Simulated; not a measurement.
# H_i (antibonding, by P) (−1) in a 54-atom cell of BP (F-43m), part 2 of 2

Aim: the structure, spin and electronic states of H_i (antibonding, by P) in BP (F-43m) with charge −1. The model is a cell of 54 host atoms with 1 H put in.

Plane-wave PAW DFT, r2SCAN; relaxation and single points of a defect supercell at fixed charge in a uniform background.

So far: Starting point; Relaxing the atoms, r2SCAN.

## (3) Single point

Level of this step: plane-wave PAW DFT, r2SCAN; single point of a charged defect supercell on the structure relaxed with r2SCAN; PAW set soft_1.

This run also reports how far each state near the gap is spread.

Input file qm1.point/input.yaml:

```yaml
crystal:
  checkpoint: "../qm1.relax.run"
  host: checkpoint
total_charge: -1
basis:
  ecutwfc: 500
  xc_grid: 2
hamiltonian:
  xc: r2scan
  pseudopotentials: { kind: paw, paw: { folder: soft_1 } }
kpoints:
  mp_grid: { grid: [2, 2, 2], shift: [0.5, 0.5, 0.5] }
scf:
  occupations: { method: fixed }
  max_iter: 60
output:
  forces: true
  eigenvalues: true
  charged_corrections:
    epsilon: 9.31
    static_epsilon: 9.42
    defect_position: [0.189277, 0.522611, 0.522611]
  eigenstates: { localisation: true }
  populations: true
  band_densities: [{ bands: [v1, v1] }, { bands: [c1, c1] }]
  write_density: true
  write_potential: true
  volumetric_format: npy
  elf: true
checkpoint:
  read: "../qm1.relax.run"
  write: "../qm1.point.run"
  compress: false
  write_wavefunctions: false
  write_every: 100000
```

On the command line:

```
dft run input.yaml --threads 4 --pin off --max-ram 7536MiB --backend cpu --events-out ev --progress --plain --runs-dir out
```

Numbers of over 12 decimals in the logs are rounded to 6 here.

Output:

```text
[...]
Warning: the atoms were moved onto the symmetric positions of the space group found under crystal.symmetry.tolerance 1.0e-5 (fractional; [...]
Warning: checkpoint.read: the run can stay near the saved state's solution: 41 site(s) moved relative to the saved geometry (max |Δs| = 5.679e-6 fractional); [...]
crystal.checkpoint: the structure is that of <dir>, a `relax` run, at its step 6: its result, under r2scan at a charge of -1 e; 55 atoms read, 0 with a starting moment; crystal.structure_sha256 for this input is
[...]
Crystal: 55 atoms, lattice volume = 602.196 Å³
Basis set: ecut = 500 eV, 15353 PW (Γ), exchange–correlation on 144×144×144 points (8 copies of the dense FFT grid, shifted against one another)
Bands: 164, of which v1, the nominal top of the filled ones, is band 109 counted from 1 (108 counted from 0)
Symmetry: 2 space group operations
[...]
k-points: 3 of 8 (time reversal used)
[...]
SCF iter   1: F=—  HF=-24752.476023 eV  |F-HF|=—  |Δ(HF+E_count)|=         —  Δρ=8.20e-7  dr2=4.45e-9  dr2_τ=1.74e-8  ethr=9.25e-8  ⟨swp⟩=5.3  Hψ=3269  notcnv=0  defer=159
eigensolver tolerance schedule: the retry pair's looser diagonalisation over-reported the residual by 45306.67 of it (diagonalisation noise at an unbounded share of the residual, at the tolerance the schedule requests for it); [...]
[...]
SCF iter   2: F=—  HF=-24752.475802 eV  |F-HF|=—  |Δ(HF+E_count)|=   2.22e-4  Δρ=5.41e-7  dr2=1.74e-9  dr2_τ=4.22e-11  ethr=2.04e-12  ⟨swp⟩=25.3  Hψ=5593  notcnv=0
SCF iter   3: F=-24752.475802 eV  HF=-24752.475802 eV  |F-HF|=2.18e-11  |Δ(HF+E_count)|=  8.91e-10  Δρ=1.72e-7  dr2=2.37e-10  dr2_τ=1.11e-11  ethr=1.00e-12  ⟨swp⟩=6.0  Hψ=2304  notcnv=0
SCF 1 converged in 3 iterations: F = -24752.475802 eV  dr2 = 2.37e-10
[...]
SCF converged after 3 iterations
Free energy (F): -24752.475802 eV
[...]
Internal energy: -24752.475802 eV  (E = F + TS)
E sigma→0 (E₀):  -24752.475802 eV
Fermi energy:    10.259104 eV
[...]
--- Forces (eV/Å), atoms counted from 1 ---
  atom   1  B     -0.00489304    -0.00156666    -0.00158429
  atom   2  P      0.00023873    -0.00019545     0.00016310
  [... 1 atom left out ...]
  atom   4  P     -0.00878427     0.01844911    -0.00853633
  [... 3 atoms left out ...]
  atom   8  P     -0.00936788    -0.00936788     0.01912265
  [... 1 atom left out ...]
  atom  10  P      0.00623966     0.00623966     0.00620111
  atom  11  B     -0.00297968    -0.00297968    -0.00143073
  [... 5 atoms left out ...]
  atom  17  B      0.00491301    -0.00309458    -0.00333375
  [... 9 atoms left out ...]
  atom  27  B     -0.00013176    -0.00273764    -0.00353432
  [... 1 atom left out ...]
  atom  29  B     -0.00309458     0.00491301    -0.00333375
  [... 3 atoms left out ...]
  atom  33  B     -0.00273299    -0.00273299     0.00376670
  [... 12 atoms left out ...]
  atom  46  P      0.01844911    -0.00878427    -0.00853633
  [... 8 atoms left out ...]
  atom  55  H     -0.00502447    -0.00502447    -0.00367540
  max |Σ_I F_I| component: 3.15e-3 eV/Å
--- Charged-cell corrections in eV (Makov–Payne, q = -1.000 e, ε = 9.310 of the electrons, 9.420 with the ions) ---
[...]
E_corr1          = +0.264504  (monopole, q²α_M/2εL)
  F Makov-Payne    = n/a  (the rows are of the electrons' constant alone; dft place-levels tells what screens the charge)
[...]
--- Band table (eV) ---
[...]
[... further k-points left out ...]
--- Löwdin populations: 55 sites ---
  site symbol       q [e]
     0      B      3.6849
     1      P      4.2665
  [... 1 atom left out ...]
     3      P      4.2470
  [... 3 atoms left out ...]
     7      P      4.2469
  [... 1 atom left out ...]
     9      P      4.2440
    10      B      3.6887
  [... 5 atoms left out ...]
    16      B      3.6905
  [... 9 atoms left out ...]
    26      B      3.6887
  [... 1 atom left out ...]
    28      B      3.6905
  [... 3 atoms left out ...]
    32      B      3.6905
  [... 12 atoms left out ...]
    45      P      4.2470
  [... 8 atoms left out ...]
    54      H      1.2129
  spilling = 0.008972 (of n_electrons = 218.000000)
--- Band densities, each state counted as filled ---
  window                                       electrons  max residual (eV)  cut levels
  bands: [v1, v1]                               2.000000             1.5e-9           0
  bands: [c1, c1]                               2.000000             1.0e-4           1
```

The job ended after 11 s (4 threads of AMD EPYC 9R45, shared host; peak memory 2.1 GiB).

States next to the filling edge at the first k-point, on the run's own zero (eigenstates.tsv). The participation number counts the atoms that a state is spread over, of 55; bands count from 0.

| spin | band | energy (eV) | occupation | participation | largest share on | share |
| --- | --- | --- | --- | --- | --- | --- |
| both | 103 | 8.643 | 2.00 | 53.0 | B23 | 0.03 |
| both | 104 | 8.643 | 2.00 | 53.0 | B31 | 0.03 |
| both | 105 | 8.844 | 2.00 | 52.3 | B35 | 0.04 |
| both | 106 | 9.637 | 2.00 | 52.8 | B23 | 0.03 |
| both | 107 | 9.637 | 2.00 | 52.8 | B31 | 0.03 |
| both | 108 | 9.776 | 2.00 | 9.9 | H55 | 0.29 |
| both | 109 | 11.626 | 0.00 | 53.6 | P38 | 0.02 |
| both | 110 | 11.626 | 0.00 | 53.6 | P38 | 0.02 |
| both | 111 | 11.765 | 0.00 | 50.7 | P38 | 0.03 |
| both | 112 | 12.000 | 0.00 | 50.6 | P32 | 0.03 |
| both | 113 | 12.000 | 0.00 | 50.6 | P24 | 0.03 |

Under r2SCAN at the first k-point of a 2×2×2 shifted mesh, the highest filled state is spread over 10 of 55 atoms, and the lowest empty one, 1.85 eV above it, is spread over 54 of 55 atoms.

Löwdin populations of the atoms near the centre, and their excess over far atoms of the same element, which can also hold differences between inequivalent host sites (the log counts sites from 0):

| atom | distance from the centre (Å) | electrons | excess |
| --- | --- | --- | --- |
| H55 | 0.52 | 1.213 | - |
| P10 | 1.38 | 4.244 | -0.030 |
| B29 | 2.00 | 3.690 | 0.006 |
| B33 | 2.01 | 3.691 | 0.007 |
| B17 | 2.01 | 3.690 | 0.006 |
| P4 | 2.12 | 4.247 | -0.027 |
| P8 | 2.12 | 4.247 | -0.027 |
| P46 | 2.13 | 4.247 | -0.027 |

Smooth density of the highest filled band in the ac plane at fractional y = 0.523, through the centre, with atoms of H within 0.45 Å of it.

Ten steps, logarithmic in the rise over the least value, from '0' (0.00 Å⁻³) to '9' (0.65 Å⁻³), each cell a mean:
```
000000000000000000000000000
000000000000000000000000000
000000000000000000000000000
000000000000000000000000000
000000000000000000000000000
001100000000000000001000000
111111001100000000011100111
000012200110000000001100221
001101220000000000000000221
134442112100000000000000220
146775312210000000000000121
036898520210000000000000121
014799740111000000000000011
101467641011000000000000000
000034430011000000000000000
000001110011000000000000000
000111111211000000000000000
000012222211000000000000000
000001111110000000000000000
000000000000000000000000000
000000000100000000000000000
000000000111000000000000000
000000000011000000000000000
000000000000000000000000000
```
Columns run along a (9.5 Å), rows up along c (9.5 Å). Atoms in or near the plane, at fractional coordinates: H at (0.17, 0.50).

Smooth density of the lowest empty band in the ac plane at fractional y = 0.523, through the centre, with atoms of H within 0.45 Å of it.

Ten steps, logarithmic in the rise over the least value, from '_' (0.05 × 1e-2 Å⁻³) to '@' (4.30 × 1e-2 Å⁻³), each cell a mean:
```
------==++**++--::::::----==++==--::....::--==++++----
++======++****====++======++++++----==------==****====
++++++==++******++**++++++++++**++++++++======++****++
++++++++++++++++++++**++++++++++++++++++++====++++++++
====++++++++========++++++++++++======================
----==++++++==----==++++++++++++==------==========--::
::--====++++++--::--====++++**++==::::----========--::
..::--==++****==::::--====++****==::..::------------::
::::::::==****++--::::----==++++==::..::--------::::::
============++++++++==--==++++**==----------========--
==++**####++==++****++====++++****++++++======++++**++
==--**%%@@%%++==++**++++++++++++++++++++++++++++++++++
==::--##@@@@**==--==++++++++++========++++++++++====++
==--..--**##**==::--======++++==------====++++++======
====--::::==++==::::----==++++++==------====++++++==--
--============--::..::::--++++++==--::::::--==++++==::
----====++++==--::::::::--++++++==--::::::--==++++--::
========++**++--::--------++****========--==++****====
++++++====++++==::--======++++****++++++++++++******++
++++++++++======----========++++++++++++++++++++**++++
--==++++++======----==============----==++++++++++==--
::====++++++==--------====++====--::::--==++++++==--::
::--====++++==--::::----====++==--..__..::==++++++--::
::::--==++++++--....::::--==++++==..____..--==++++==::
```
Columns run along a (9.5 Å), rows up along c (9.5 Å). Atoms in or near the plane, at fractional coordinates: H at (0.17, 0.50).

Electrostatic potential energy in the ac plane at fractional y = 0.523, through the centre, with atoms of H within 0.45 Å of it. With pseudopotentials it is smooth inside the atoms' cores, unlike the true potential.

Ten even steps from '_' (-33 eV) to '@' (12 eV), each cell a mean:
```
##@@@@@@%%++____--##@@@@@@%%==____--##@@@@@@%%==____--
++%%@@@@@@**::____==%%@@@@@@**..____++%%@@@@@@**::____
==%%@@@@@@%%**--..==##@@@@@@%%**::..==%%@@@@@@%%**--..
##%%@@@@@@@@@@%%####%%@@@@@@@@@@%%####%%@@@@@@@@@@%%##
@@@@@@@@@@@@@@@@@@@@@@@@@@@@@@@@@@@@@@@@@@@@@@@@@@@@@@
@@@@@@@@@@@@@@@@@@@@@@@@@@@@@@@@@@@@@@@@@@@@@@@@@@@@@@
@@@@@@@@@@%%%%@@@@@@@@@@@@@@%%%%@@@@@@@@@@@@@@%%%%@@@@
@@@@@@@@%%**==++%%@@@@@@@@%%**==++%%@@@@@@@@%%**==++##
##@@@@@@%%==____--%%@@@@@@%%==____--##@@@@@@%%++..__::
==%%@@@@@@**..____++%%@@@@@@**::____++%%@@@@@@##::____
--##@@%%%%%%++::..==%%@@@@@@%%**--..==%%@@@@@@@@**::..
##%%@@**--##%%##**##%%@@@@@@@@@@%%####%%@@@@@@@@@@%%**
@@@@@@%%==++@@@@@@@@@@@@@@@@@@@@@@@@@@@@@@@@@@@@@@@@@@
@@@@@@@@@@%%@@@@@@@@@@@@@@@@@@@@@@@@@@@@@@@@@@@@@@@@@@
@@@@@@@@@@%%%%%%@@@@@@@@@@@@%%%%@@@@@@@@@@@@@@%%%%@@@@
@@@@@@@@%%++--==##@@@@@@@@%%**==++%%@@@@@@@@%%**==++%%
##@@@@@@%%==____::##@@@@@@%%==____--##@@@@@@%%==____--
++%%@@@@@@**::____==%%@@@@@@**::____==%%@@@@@@**::____
==%%@@@@@@@@**--::==%%@@@@@@%%**--..==##@@@@@@%%**--..
##%%@@@@@@@@@@%%####%%@@@@@@@@@@%%####%%@@@@@@@@@@%%##
@@@@@@@@@@@@@@@@@@@@@@@@@@@@@@@@@@@@@@@@@@@@@@@@@@@@@@
@@@@@@@@@@@@@@@@@@@@@@@@@@@@@@@@@@@@@@@@@@@@@@@@@@@@@@
@@@@@@@@@@%%%%@@@@@@@@@@@@@@%%%%@@@@@@@@@@@@@@%%%%@@@@
@@@@@@@@%%**==++%%@@@@@@@@%%**==++%%@@@@@@@@%%**==++%%
```
Columns run along a (9.5 Å; values clipped at the 3rd and 97th percentile), rows up along c (9.5 Å). Atoms in or near the plane, at fractional coordinates: H at (0.17, 0.50).

From the caveats of place-levels on the r2SCAN run of this state at a 2×2×2 shifted mesh, each cut to its opening words:

- charge −1: its alignment with the host at atomic sites is doubtful: the mean over the far sites moves by +0.0527 eV from their farther parts to their nearer, more than [...]

## (4) What came out

| Quantity | Value |
| --- | --- |
| charge | −1 |
| total moment | none, the run has no spin polarisation |
| energy gained in the first finished relaxation of this state as set up | 2.15 eV, from the start as set up |
| largest displacement from the places given at the start | 0.52 Å |
| neighbours of H55 | P 1.89, P 1.89, P 1.89, P 1.90, B 2.26, B 2.26, B 2.26, B 2.26, B 2.26, B 2.26 Å |
| correction by place-levels, image charge and alignment (r2SCAN) | 0.21 eV |
| highest filled state at the first k-point | spread over 10 of 55 atoms |
| lowest empty state at the first k-point | 1.85 eV above it, spread over 54 of 55 atoms |

At charge −1 the cell relaxes by 2.15 eV from its start (a figure that depends in part on that start) in its first finished relaxation; after the last one (r2SCAN) atoms stand up to 0.52 Å from the places given at the start; at the first k-point the highest filled state is spread over 10 of 55 atoms and the lowest empty one lies 1.85 eV above it. place-levels (r2SCAN) holds charge −1 at 0 μB, and puts (0/−1) at 0.63 eV (no change of the lowest state) above the valence top, with a gap of 1.34 eV. The energy fell by 2.151 eV from the randomly displaced start; against the sites as typed, H55 ends farthest off, by 0.52 Å, once the mean shift is taken out. Against a neutral run at the same places, place-levels reads the difference in charge as narrow (1.25 Å where it is widest against the cell, wide from 1.34 Å); the carrier so read can be that of either run. Keep in mind: r2SCAN makes the gap too small and tends to spread out bound carriers.

[Logs are printed without paths, hosts, clocks, repeated set-up lines and the standing remarks that a program may print on its own settings, such as how far it seeks lower states.]

[Hosts, paths, dates, database ids (printed as entryN), source tags and the programs' standing remarks are cut or masked in the printed files.]

[A defect's name tells the site on which it was built; relaxed atoms can leave that site.]

[For some hosts the program warned that the k-mesh of the response run may be too coarse for force constants and the static dielectric constant; such warnings are not shown here.]
